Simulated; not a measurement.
# RbMnF3: which magnetic order is lowest, part 2 of 2

Aim: find out whether RbMnF3 carries moments, and which collinear order costs least.

Plane-wave spin-polarised DFT; first run at PBEsol with U = 4 eV on Mn d; each input names its own settings.

So far, largest site moment (μB): step 2 (run 1 (ferro +)) 4.23; step 3 (order 2, typed as antiferro q=(1/2,1/2,1/2) +−) 4.21; step 4 (start 3: antiferro q=(0,1/2,1/2) +−) 4.22.

## 5. Run 4 (antiferro q=(0,0,1/2) +−)

Level of this step: PBEsol with U = 4 eV on Mn d; plane-wave spin-polarised DFT, collinear, PAW, self-consistent single point; PAW set soft_1.

To compare like with like, the orbital state of the lowest run so far is carried over.

The cell is doubled to 10 atoms to hold this order.

This run holds the same structure in another cell (b 8.465 → 4.232 Å, c 5.986 → 8.465 Å, α 45.0 → 90.0°).

Contents of input.yaml:

```yaml
crystal:
  lattice:
    - [4.23247214, 0.0, 0.0]
    - [0.0, 4.23247214, 0.0]
    - [0.0, 0.0, 8.46494428]
  atoms:
    - { symbol: Rb, position: [0.0, 0.0, 0.0] }
    - { symbol: Rb, position: [0.0, 0.0, 0.5] }
    - { symbol: Mn, position: [0.5, 0.5, 0.25], spin: 4.5 }
    - { symbol: Mn, position: [0.5, 0.5, 0.75], spin: -4.5 }
    - { symbol: F, position: [0.5, 0.0, 0.25] }
    - { symbol: F, position: [0.5, 0.0, 0.75] }
    - { symbol: F, position: [0.5, 0.5, 0.0] }
    - { symbol: F, position: [0.5, 0.5, 0.5] }
    - { symbol: F, position: [0.0, 0.5, 0.25] }
    - { symbol: F, position: [0.0, 0.5, 0.75] }
magnetization:
  spin_polarized: true
kpoints:
  mp_grid: { grid: [6, 6, 3] }
hamiltonian:
  xc: pbesol
  hubbard:
    occupation_matrices:
      a1_more:
        matrix:
          - [0.9942, 0.0, 0.0, 0.0, 0.0]
          - [0.0, 0.998, 0.0, 0.0, 0.0]
          - [0.0, 0.0, 0.998, 0.0, 0.0]
          - [0.0, 0.0, 0.0, 0.9942, 0.0]
          - [0.0, 0.0, 0.0, 0.0, 0.998]
      a1_less:
        matrix:
          - [0.0763, 0.0, 0.0, 0.0, 0.0]
          - [0.0, 0.0263, 0.0, 0.0, 0.0]
          - [0.0, 0.0, 0.0263, 0.0, 0.0]
          - [0.0, 0.0, 0.0, 0.0763, 0.0]
          - [0.0, 0.0, 0.0, 0.0, 0.0263]
    sites:
      - { site: 2, l: d, u_eff: 4.0, starting_ns: [{ spin: up, occupation_matrix: a1_more }, { spin: down, occupation_matrix: a1_less }] }
      - { site: 3, l: d, u_eff: 4.0, starting_ns: [{ spin: up, occupation_matrix: a1_less }, { spin: down, occupation_matrix: a1_more }] }
    projectors: ortho-atomic
  pseudopotentials: { kind: paw, paw: { folder: soft_1 }, xc_functional: pbe }
scf:
  occupations: { method: fermi_dirac, width: 0.05 }
  lower_state_search: "off"
checkpoint:
  write: ground.run
  compress: false
  write_wavefunctions: false
  write_every: 100000
```

The run is started by

```bash
dft run input.yaml --threads 4 --pin off --max-ram 8192MiB --backend cpu --events-out ev --progress --plain --runs-dir out
```

Numbers of over 12 decimals in the logs are rounded to 6 here.

Output:

```text
[...]
Crystal: 10 atoms, lattice volume = 151.639 Å³
Basis set: ecut = 420 eV, 2965 PW (Γ)
Bands: 60, of which v1, the nominal top of the filled ones, is band 45 counted from 1 (44 counted from 0)
Symmetry: 16 space group operations
[...]
k-points: 20 of 108
[...]
Starting moments: Σ|m| = 9 μB on 2 of 10 sites
[...]
Free energy (F): -18981.449489 eV
[...]
Internal energy: -18981.449489 eV  (E = F + TS)
E sigma→0 (E₀):  -18981.449489 eV
Fermi energy:    7.832621 eV
[...]
--- Specified on-site occupations, and those of the state reported ---
  electrons in the specified blocks: 10.4278 specified, 10.4177 found
[...]
Occupation matrices written to <dir>
[key lines of the parts left out:]
SCF converged after 13 iterations
Magnetization: 0.0000 μB (45.0000 up, 45.0000 down)
```

It took 2.9 s on 4 threads of Intel Xeon Platinum 8488C (Sapphire Rapids), shared host; peak memory 0.79 GiB; 11 s of CPU time.

The run ends antiferromagnetic, with moments up to 4.22 μB, 1.80 meV an atom below the first run in free energy.

## 6. Start 5: ferro +

The same order again, its shells started from the orbital state of the lowest run.

Contents of input.yaml:

```yaml
crystal:
  lattice:
    - [4.23247214, 0.0, 0.0]
    - [0.0, 4.23247214, 0.0]
    - [0.0, 0.0, 4.23247214]
  atoms:
    - { symbol: Rb, position: [0.0, 0.0, 0.0] }
    - { symbol: Mn, position: [0.5, 0.5, 0.5], spin: 4.5 }
    - { symbol: F, position: [0.5, 0.0, 0.5] }
    - { symbol: F, position: [0.5, 0.5, 0.0] }
    - { symbol: F, position: [0.0, 0.5, 0.5] }
magnetization:
  spin_polarized: true
kpoints:
  mp_grid: { grid: [6, 6, 6] }
hamiltonian:
  xc: pbesol
  hubbard:
    occupation_matrices:
      a1_more:
        matrix:
          - [0.9942, 0.0, 0.0, 0.0, 0.0]
          - [0.0, 0.998, 0.0, 0.0, 0.0]
          - [0.0, 0.0, 0.998, 0.0, 0.0]
          - [0.0, 0.0, 0.0, 0.9942, 0.0]
          - [0.0, 0.0, 0.0, 0.0, 0.998]
      a1_less:
        matrix:
          - [0.0763, 0.0, 0.0, 0.0, 0.0]
          - [0.0, 0.0263, 0.0, 0.0, 0.0]
          - [0.0, 0.0, 0.0263, 0.0, 0.0]
          - [0.0, 0.0, 0.0, 0.0763, 0.0]
          - [0.0, 0.0, 0.0, 0.0, 0.0263]
    sites:
      - { site: 1, l: d, u_eff: 4.0, starting_ns: [{ spin: up, occupation_matrix: a1_more }, { spin: down, occupation_matrix: a1_less }] }
    projectors: ortho-atomic
  pseudopotentials: { kind: paw, paw: { folder: soft_1 }, xc_functional: pbe }
scf:
  occupations: { method: fermi_dirac, width: 0.05 }
  lower_state_search: "off"
checkpoint:
  write: ground.run
  compress: false
  write_wavefunctions: false
  write_every: 100000
```

Output:

```text
[...]
Crystal: 5 atoms, lattice volume = 75.820 Å³
Basis set: ecut = 420 eV, 1503 PW (Γ)
Bands: 30, of which v1, the nominal top of the filled ones, is band 23 counted from 1 (22 counted from 0)
Symmetry: 48 space group operations
[...]
k-points: 20 of 216
[...]
Starting moments: Σ|m| = 4.5 μB on 1 of 5 sites
[...]
Free energy (F): -9490.715733 eV
[...]
Internal energy: -9490.715733 eV  (E = F + TS)
E sigma→0 (E₀):  -9490.715733 eV
Fermi energy:    7.712161 eV
[...]
--- Specified on-site occupations, and those of the state reported ---
  electrons in the specified blocks: 5.2139 specified, 5.2049 found
[...]
Occupation matrices written to <dir>
[key lines of the parts left out:]
SCF converged after 13 iterations
Magnetization: 5.0000 μB (25.0000 up, 20.0000 down)
```

Elapsed: 1.5 s, on 4 threads; peak memory 0.49 GiB.

The run ends ferromagnetic, with moments up to 4.23 μB.

It ends on the same state as the earlier run of this order.

## 7. Ranking

Lowest of the starts tried; no proof of the ground state. Ranking, by row:

| typed order | final state | order kept | energy over the lowest (meV an atom) | energy (meV a magnetic atom) | largest moment (μB) | net moment (μB a cell) | atoms |
| --- | --- | --- | --- | --- | --- | --- | --- |
| antiferro q=(1/2,1/2,1/2) +- | antiferromagnetic | yes | 0 | 0 | 4.212 | 0 | 10 |
| antiferro q=(0,1/2,1/2) +- | antiferromagnetic | yes | 1.48 | 7.399 | 4.218 | 0 | 10 |
| antiferro q=(0,0,1/2) +- | antiferromagnetic | yes | 3.146 | 15.73 | 4.225 | 0 | 10 |
| ferro + | ferromagnetic | yes | 4.948 | 24.74 | 4.232 | 5 | 5 |

## 8. Against a Heisenberg model

Couplings from a run on the lowest state (constrained moments), the nearest shells, then any above a tenth of the largest J:

| pair | distance (Å) | mean J (meV) | range within the shell (meV) |
| --- | --- | --- | --- |
| Mn–Mn | 4.23 | -2.07 | 0 |
| Mn–Mn | 5.99 | -0.0286 | 0 |
| Mn–Mn | 7.33 | -0.00155 | 0 |
| Mn–Mn | 8.46 | 0.0053 | 0 |
| Mn–Mn | 9.46 | 5.0e-5 | 0 |

With E = −Σ J e·e over ordered pairs, summed pair by pair out to 10.37 Å, the orders cost (meV a magnetic atom):

| typed order | self-consistent | from the couplings |
| --- | --- | --- |
| antiferro q=(1/2,1/2,1/2) +- | 0.0 | 0.0 |
| antiferro q=(0,1/2,1/2) +- | 7.4 | 7.8 |
| antiferro q=(0,0,1/2) +- | 15.7 | 16.1 |
| ferro + | 24.7 | 24.8 |

## 9. Outcome

| Item | Value |
| --- | --- |
| lowest state found | antiferromagnetic (typed antiferro q=(1/2,1/2,1/2) +−) |
| largest site moment in that state | 4.21 μB |
| net moment a cell in that state | 0 μB |
| next state | antiferromagnetic, 7.40 meV a magnetic atom higher |

In words: Of the runs that finished, the antiferromagnetic state from the start «antiferro q=(1/2,1/2,1/2) +−» lies lowest, with moments up to 4.21 μB, 7.4 meV a magnetic atom below the next, another antiferromagnetic state. The moments on Mn change by no more than 1 % between the orders, so they keep their size. The couplings rank the orders as the self-consistent runs do; the largest miss is 0.432 meV, on an order at 7.40 meV.

Caveats: Only 4 distinct end states were reached, which is no proof of the ground state: further patterns and wavevectors are not in the ranking. The cell is a computed entry of a database, at its computed volume; whether it is the phase that this substance takes at low temperature was not checked, so the results belong to this structure alone. The program's own search for lower states was off in the run that this rests on.

[Logs and program files are shortened in this print: banners, set-up blocks, solver, clock and traceback lines can be left out without a mark of their own.]

[Logs are printed without paths, hosts, clocks, repeated set-up lines and the standing remarks that a program may print on its own settings, such as how far it seeks lower states.]

[Hosts, paths, dates, database ids (printed as entryN), source tags and the programs' standing remarks are cut or masked in the printed files.]

[Where a cell is said to come from a database of computed structures, the database is the Materials Project.]
